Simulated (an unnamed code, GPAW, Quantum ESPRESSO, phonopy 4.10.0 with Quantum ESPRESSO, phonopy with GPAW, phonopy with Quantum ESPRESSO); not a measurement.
Below: the vibrational modes at Γ of BaS, space group Fm-3m.

Method: DFT LDA, plane waves, GBRV ultrasoft pseudopotentials (phonopy 4.10.0 with Quantum ESPRESSO 7.5). Run with X LDA, P GBRV ultrasoft, cutoff 40 Ry, smearing width 0.002 Ry, 3×3×3 k-mesh, own relaxed cell on, 2×2×2 supercell, displacement 0.02 Å, n displaced cells 2.

No LO-TO term; unit eigenvectors of the mass-weighted matrix. Modes at Γ, with each element's share of the kinetic energy:

```tsv
mode	frequency (cm⁻¹)	symmetry	Ba %	S %
1	0.0	T1u	81	19
2	0.0	T1u	81	19
3	0.0	T1u	81	19
4	152.7	T1u	19	81
5	152.7	T1u	19	81
6	152.7	T1u	19	81
```

Displacements in mode 6 (152.7 cm⁻¹), the largest set to 1:
```
Ba1 -0.23  0.00  0.00
S2   1.00  0.00  0.00
```

**Question.** Describe the result.

2 atoms give 6 modes, of which three are translations at zero and 3 are optical. In the optical mode the centre of mass rests, so S takes the share M(Ba)/(M(S) + M(Ba)) = 81 % of the kinetic energy. The highest mode in this list at Γ, 152.7 cm⁻¹, is mostly motion of S (81 % of the kinetic energy).

Run time: 5.2 min on 4 threads of Arm Neoverse V1, shared host (Quantum ESPRESSO, forces on displaced supercells, LDA, BaS, 2 atoms in the unit cell, k-mesh 3×3×3, supercell 2×2×2).

[Host names and launcher messages were left out of these logs when they were recorded.]

[Logs are printed without paths, hosts, clocks, repeated set-up lines and the standing remarks that a program may print on its own settings, such as how far it seeks lower states.]

[Hosts, paths, dates, database ids (printed as entryN), source tags and the programs' standing remarks are cut or masked in the printed files.]
